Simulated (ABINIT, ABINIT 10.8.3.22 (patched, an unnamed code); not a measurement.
## Quasiparticle gap of Li2HN (R3m) in ABINIT

Aim: the G0W0 gap of Li2HN (R3m) on PBEsol, step by step.

Method: PBEsol and many-body steps on it, plane waves, in ABINIT 10.8.3.22 (patched build).

Report form: the programs' logs are mostly left out.

## (1) The structure

Symmetry: R3m, No. 160, trigonal system. The conventional cell has a = 3.603 Å, b = 3.603 Å, c = 9.097 Å, α = 90.00°, β = 90.00°, γ = 120.00°. Li has 1 H at 1.76 Å and 3 N at 2.09 Å nearest. Li has 4 N at 2.07 to 2.29 Å and 3 H at 2.08 Å nearest. Nearest to H lie 1 N at 1.03 Å and 4 Li at 1.76 to 2.08 Å. N has 1 H at 1.03 Å and 7 Li at 2.07 to 2.29 Å nearest. Farther neighbours and most contacts between anions are not listed.

The cell and positions are those that the Materials Project relaxed with its own functionals (PBE, PBE+U or r2SCAN), kept fixed.

## (2) Ground state

This step: ABINIT 10.8.3.22 (patched build); DFT, PBEsol, plane waves, norm-conserving pseudopotentials.

The ground-state density comes first.

Input file run.abi:

```
acell 3*1.0 Angstrom
rprim 
  1.801550854310 1.040125870694 3.032341226900
  -1.801550854310 1.040125870694 3.032341226900
  0.000000000000 -2.080251741389 3.032341226900
ntypat 3
znucl 3 1 7
natom 4
typat 1 1 2 3
xred 
  0.282210000000 0.282210000000 0.282210000000
  0.747246000000 0.747246000000 0.747246000000
  0.088517000000 0.088517000000 0.088517000000
  0.975026000000 0.975026000000 0.975026000000
pp_dirpath "pseudos"
pseudos "Li.upf, H.upf, N.upf"
ecut 36
ngkpt 8 8 8
nshiftk 1
shiftk 0 0 0
kptopt 1
chksymbreak 0
nband 12
occopt 1
tolvrs 1e-10
nstep 60
prtwf 0
optforces 0
optstress 0
indata_prefix "in"
outdata_prefix "out"
tmpdata_prefix "tmp"
```

On the command line:

```
abinit run.abi > log
```

The job ended after 74 s (1 MPI rank of Arm Neoverse V1, shared host; peak memory 0.1 GiB).

Numbers from this step:

| Quantity | Value |
| --- | --- |
| total energy | -688.0610 eV |
| gap | 2.408 eV |
| k of the valence top | 0, 0, 0 |
| k of the conduction bottom | 0, 0, 0 |
| least direct gap | 2.408 eV |

The gap is direct, at Γ.

## (3) Bands along the symmetry lines

The cheap functional maps the bands first; the places of the edges decide which points the dearer methods must see.

Input file run.abi:

```
acell 3*1.0 Angstrom
rprim 
  1.801550854310 1.040125870694 3.032341226900
  -1.801550854310 1.040125870694 3.032341226900
  0.000000000000 -2.080251741389 3.032341226900
ntypat 3
znucl 3 1 7
natom 4
typat 1 1 2 3
xred 
  0.282210000000 0.282210000000 0.282210000000
  0.747246000000 0.747246000000 0.747246000000
  0.088517000000 0.088517000000 0.088517000000
  0.975026000000 0.975026000000 0.975026000000
pp_dirpath "pseudos"
pseudos "Li.upf, H.upf, N.upf"
ecut 36
iscf -2
irdden 1
kptopt 0
nkpt 59
kpt 
  0.00000000 0.00000000 0.00000000
  -0.06250000 -0.06250000 -0.06250000
  -0.12500000 -0.12500000 -0.12500000
  -0.18750000 -0.18750000 -0.18750000
  -0.25000000 -0.25000000 -0.25000000
  -0.31250000 -0.31250000 -0.31250000
  -0.37500000 -0.37500000 -0.37500000
  -0.43750000 -0.43750000 -0.43750000
  -0.50000000 -0.50000000 -0.50000000
  -0.50000000 -0.46813804 -0.53186197
  -0.50000000 -0.43627607 -0.56372393
  -0.50000000 -0.40441410 -0.59558590
  -0.50000000 -0.37255214 -0.62744786
  -0.50000000 -0.34069017 -0.65930983
  -0.50000000 -0.30882821 -0.69117179
  -0.50000000 -0.27696624 -0.72303376
  -0.50000000 -0.24510428 -0.75489572
  -0.24510428 0.24510428 -0.50000000
  -0.21446624 0.21446624 -0.50000000
  -0.18382821 0.18382821 -0.50000000
  -0.15319018 0.15319018 -0.50000000
  -0.12255214 0.12255214 -0.50000000
  -0.09191410 0.09191410 -0.50000000
  -0.06127607 0.06127607 -0.50000000
  -0.03063804 0.03063804 -0.50000000
  0.00000000 0.00000000 -0.50000000
  0.00000000 0.00000000 -0.43750000
  0.00000000 0.00000000 -0.37500000
  0.00000000 0.00000000 -0.31250000
  0.00000000 0.00000000 -0.25000000
  0.00000000 0.00000000 -0.18750000
  0.00000000 0.00000000 -0.12500000
  0.00000000 0.00000000 -0.06250000
  0.00000000 0.00000000 0.00000000
  0.00000000 0.04656902 -0.04656902
  0.00000000 0.09313803 -0.09313803
  0.00000000 0.13970705 -0.13970705
  0.00000000 0.18627607 -0.18627607
  0.00000000 0.23284509 -0.23284509
  0.00000000 0.27941410 -0.27941410
  0.00000000 0.32598312 -0.32598312
  0.00000000 0.37255214 -0.37255214
  -0.37255214 0.00000000 -0.62744786
  -0.38848312 0.00000000 -0.61151688
  -0.40441410 0.00000000 -0.59558589
  -0.42034509 0.00000000 -0.57965491
  -0.43627607 0.00000000 -0.56372393
  -0.45220705 0.00000000 -0.54779295
  -0.46813804 0.00000000 -0.53186197
  -0.48406902 0.00000000 -0.51593098
  -0.50000000 0.00000000 -0.50000000
  -0.43750000 0.00000000 -0.43750000
  -0.37500000 0.00000000 -0.37500000
  -0.31250000 0.00000000 -0.31250000
  -0.25000000 0.00000000 -0.25000000
  -0.18750000 0.00000000 -0.18750000
  -0.12500000 0.00000000 -0.12500000
  -0.06250000 0.00000000 -0.06250000
  0.00000000 0.00000000 0.00000000
istwfk *1
nband 13
nbdbuf 2
tolwfr 1e-08
nstep 40
prtwf 0
prtvol 0
indata_prefix "in"
outdata_prefix "out"
tmpdata_prefix "tmp"
```

On the command line:

```
abinit run.abi > log
```

Elapsed: 24 s, on 1 MPI rank; peak memory 0.09 GiB.

This step gave:

| Property | Result |
| --- | --- |
| gap | 2.408 eV |
| k of the valence top | 0, 0, 0 |
| k of the conduction bottom | 0, 0, 0 |
| least direct gap | 2.408 eV |

The gap is 2.408 eV, as in the run before at this level.

The electronic bands at the labelled points (eV, zero at the top of the highest filled band; v1 is the highest filled band, c1 the lowest empty one):

```tsv
point	v4	v3	v2	v1	c1	c2	c3	c4
Γ	-14.12	-3.33	0.00	0.00	2.41	6.78	8.43	8.43
halfway	-13.92	-4.77	-0.23	-0.23	3.91	7.25	8.80	8.80
T	-13.68	-5.90	-0.43	-0.43	5.62	7.23	8.48	8.48
halfway	-13.68	-5.57	-1.08	-0.86	4.99	7.53	8.76	9.53
H2	-13.70	-4.77	-1.92	-1.48	4.54	6.78	9.43	10.14
jump to H0	-13.70	-4.77	-1.92	-1.48	4.54	6.78	9.43	10.14
halfway	-13.78	-4.24	-2.33	-1.07	4.82	6.08	9.33	9.97
L	-13.83	-4.23	-2.23	-0.53	4.68	6.94	8.20	8.45
halfway	-13.98	-3.73	-1.42	-0.28	3.66	6.96	8.65	8.85
Γ	-14.12	-3.33	0.00	0.00	2.41	6.78	8.43	8.43
halfway	-13.94	-3.69	-1.83	-0.65	4.17	6.44	8.68	9.64
S0	-13.73	-4.49	-2.15	-1.35	3.88	7.26	9.85	10.29
jump to S2	-13.73	-4.49	-2.15	-1.35	3.88	7.26	9.85	10.29
halfway	-13.71	-4.67	-1.78	-1.44	3.12	7.70	9.98	10.41
F	-13.71	-4.73	-1.61	-1.43	2.77	7.70	10.20	10.58
halfway	-13.92	-4.13	-1.05	-0.79	3.56	7.05	9.06	9.40
Γ	-14.12	-3.33	0.00	0.00	2.41	6.78	8.43	8.43
```

## (4) Empty states on the mesh, 4×4×4 mesh, 91 bands

The sums over transitions need many empty states on a uniform mesh; this step solves for them.

Input file run.abi:

```
acell 3*1.0 Angstrom
rprim 
  1.801550854310 1.040125870694 3.032341226900
  -1.801550854310 1.040125870694 3.032341226900
  0.000000000000 -2.080251741389 3.032341226900
ntypat 3
znucl 3 1 7
natom 4
typat 1 1 2 3
xred 
  0.282210000000 0.282210000000 0.282210000000
  0.747246000000 0.747246000000 0.747246000000
  0.088517000000 0.088517000000 0.088517000000
  0.975026000000 0.975026000000 0.975026000000
pp_dirpath "pseudos"
pseudos "Li.upf, H.upf, N.upf"
ecut 36
ngkpt 4 4 4
nshiftk 1
shiftk 0 0 0
kptopt 1
chksymbreak 0
iscf -2
irdden 1
istwfk *1
nband 91
nbdbuf 8
tolwfr 1e-09
nstep 60
prtvol 0
indata_prefix "in"
outdata_prefix "out"
tmpdata_prefix "tmp"
```

On the command line:

```
abinit run.abi > log
```

Elapsed: 65 s, on 1 MPI rank; peak memory 0.1 GiB.

Numbers from this step:

* gap: 2.408 eV
* k of the valence top: 0, 0, 0
* k of the conduction bottom: 0, 0, 0
* least direct gap: 2.408 eV
* k points computed: 13
* lowest point of the top converged band, above the valence top: 89.4855 eV

On this mesh the gap is 2.408 eV.

## (5) Screening, 4×4×4 mesh, 83 bands, screening to 176.9 eV

The RPA dielectric matrix is built and inverted for each q.

This step: RPA screening on PBEsol, plane waves, norm-conserving pseudopotentials.

run.abi, as its differences from that of step 4:

```diff
@@ -22,10 +22,11 @@
 chksymbreak 0
-iscf -2
-irdden 1
 istwfk *1
-nband 91
-nbdbuf 8
-tolwfr 1e-09
-nstep 60
-prtvol 0
+occopt 1
+irdwfk 1
+optdriver 3
+nband 83
+ecuteps 6.5
+inclvkb 2
+awtr 1
+symchi 1
 indata_prefix "in"
```

On the command line:

```
abinit run.abi > log
```

Elapsed: 67 s, on 1 MPI rank; peak memory 0.42 GiB.

This step gave:

```yaml
eps_infinity_with_local_fields_on_this_mesh_along_the_program_s_q_direction: 3.631
the_same_without_local_fields: 4.161
plasma_frequency: 22.03 eV
plane_waves_in_the_screening_matrix: 169
```

Local fields lower ε∞ by 13 %. On a Γ-centred mesh this coarse the value itself is usually too large, while a short band sum pulls it down.

## (6) Self-energy, 4×4×4 mesh, 83 bands, screening to 176.9 eV

The self-energy is evaluated for the states that the input lists, and the levels follow from it, in one-shot runs by the linearised quasiparticle equation.

This step: G0W0 on PBEsol, plane waves, norm-conserving pseudopotentials.

run.abi, as its differences from that of step 5:

```diff
@@ -25,8 +25,15 @@
 irdwfk 1
-optdriver 3
+optdriver 4
 nband 83
+gwcalctyp 0
+ecutsigx 36
+symsigma 1
+nkptgw 1
+kptgw 
+  0.0000000000 0.0000000000 0.0000000000
+bdgw 
+  5 8
 ecuteps 6.5
-inclvkb 2
-awtr 1
-symchi 1
+irdscr 1
+ppmodel 1
 indata_prefix "in"
```

On the command line:

```
abinit run.abi > log
```

Elapsed: 8.9 s, on 1 MPI rank; peak memory 0.44 GiB.

This step gave:

```
G0W0 gap on the points computed              : 4.079 eV
starting gap on the mesh                     : 2.408 eV
k of the valence top                         : 0, 0, 0
k of the conduction bottom                   : 0, 0, 0
Z at the valence top                         : 0.767
Z at the conduction bottom                   : 0.817
least direct G0W0 gap on the computed points : 4.079 eV
```

The gap on the mesh goes from 2.41 eV to 4.08 eV, a correction of +1.67 eV.

Limits: finite bands, cutoff and mesh; coarse k mesh. v1 is the top filled band, c1 the lowest empty one. The levels before and after the correction (eV, zero at the valence-band top of each column):

```tsv
	conduction bottom	valence top
Kohn-Sham	2.41	0.00
G0W0	4.08	0.00
```

```tsv
	level	energy (eV)
Kohn-Sham	Γ v2-v1	0.000
Kohn-Sham	Γ c1	2.408
Kohn-Sham	Γ c2	6.784
G0W0	Γ v2-v1	0.000
G0W0	Γ c1	4.079
G0W0	Γ c2	8.691
```

## (7) Where the time went

Times are wall times on 1 MPI rank of Arm Neoverse V1, shared host, good to a factor of about two.

```tsv
step	time	share	memory (GiB)
ground state	74 s	31 %	0.1
bands along the symmetry lines	24 s	10 %	0.09
empty states on the mesh	65 s	27 %	0.1
screening	67 s	28 %	0.42
self-energy	8.9 s	4 %	0.44
```

## (8) Outcome

| Quantity | Value |
| --- | --- |
| PBEsol gap | 2.41 eV, direct |
| G0W0 gap on the mesh | 4.08 eV |
| GW settings | 4×4×4 mesh, 83 bands, screening to 176.9 eV, Godby-Needs plasmon pole |
| known limits | not at the basis limit; coarse k mesh |

**Reading.** G0W0 moves the gap on the mesh from 2.41 eV to 4.08 eV (+1.67 eV), with Z of 0.77 and 0.82 at the edges. Local fields lower the RPA ε∞ on this mesh from 4.16 to 3.63; a Γ-centred mesh this coarse tends to raise both, most where the direct gap is narrow, while a short band sum lowers them. Only 1 of the mesh's irreducible points was corrected, so a valley elsewhere could overtake. Bands and cutoff are finite, so the gap is not at the basis limit. The miss can reach some tenths of an eV and take either sign; the mesh is an error of its own. In the G0W0 run levels were corrected at 1 k point alone, so a gap called «on the mesh» is the least over those, and an edge elsewhere would be missed. The 4×4×4 mesh is coarse for this cell, which bears on the long-range parts of exchange and screening.

[Paths, hosts, dates, memory and timing lines, banners, echoed tables and standing remarks are left out of the program output.]

[Logs are printed without paths, hosts, clocks, repeated set-up lines and the standing remarks that a program may print on its own settings, such as how far it seeks lower states.]

[Runs of the session that timed out or met a known fault of the program may be left out.]

[Hosts, paths, dates, database ids (printed as entryN), source tags and the programs' standing remarks are cut or masked in the printed files.]

[G0W0 gaps are taken among the corrected bands and points alone; a level outside them can change the order at an edge.]

[Where the unnamed code stands beside ABINIT at settings called matched, ABINIT's density can come from a denser mesh and the files from another edition; pairs whose starting gaps differed by over 0.03 eV were left out, so agreement reads better than it is.]
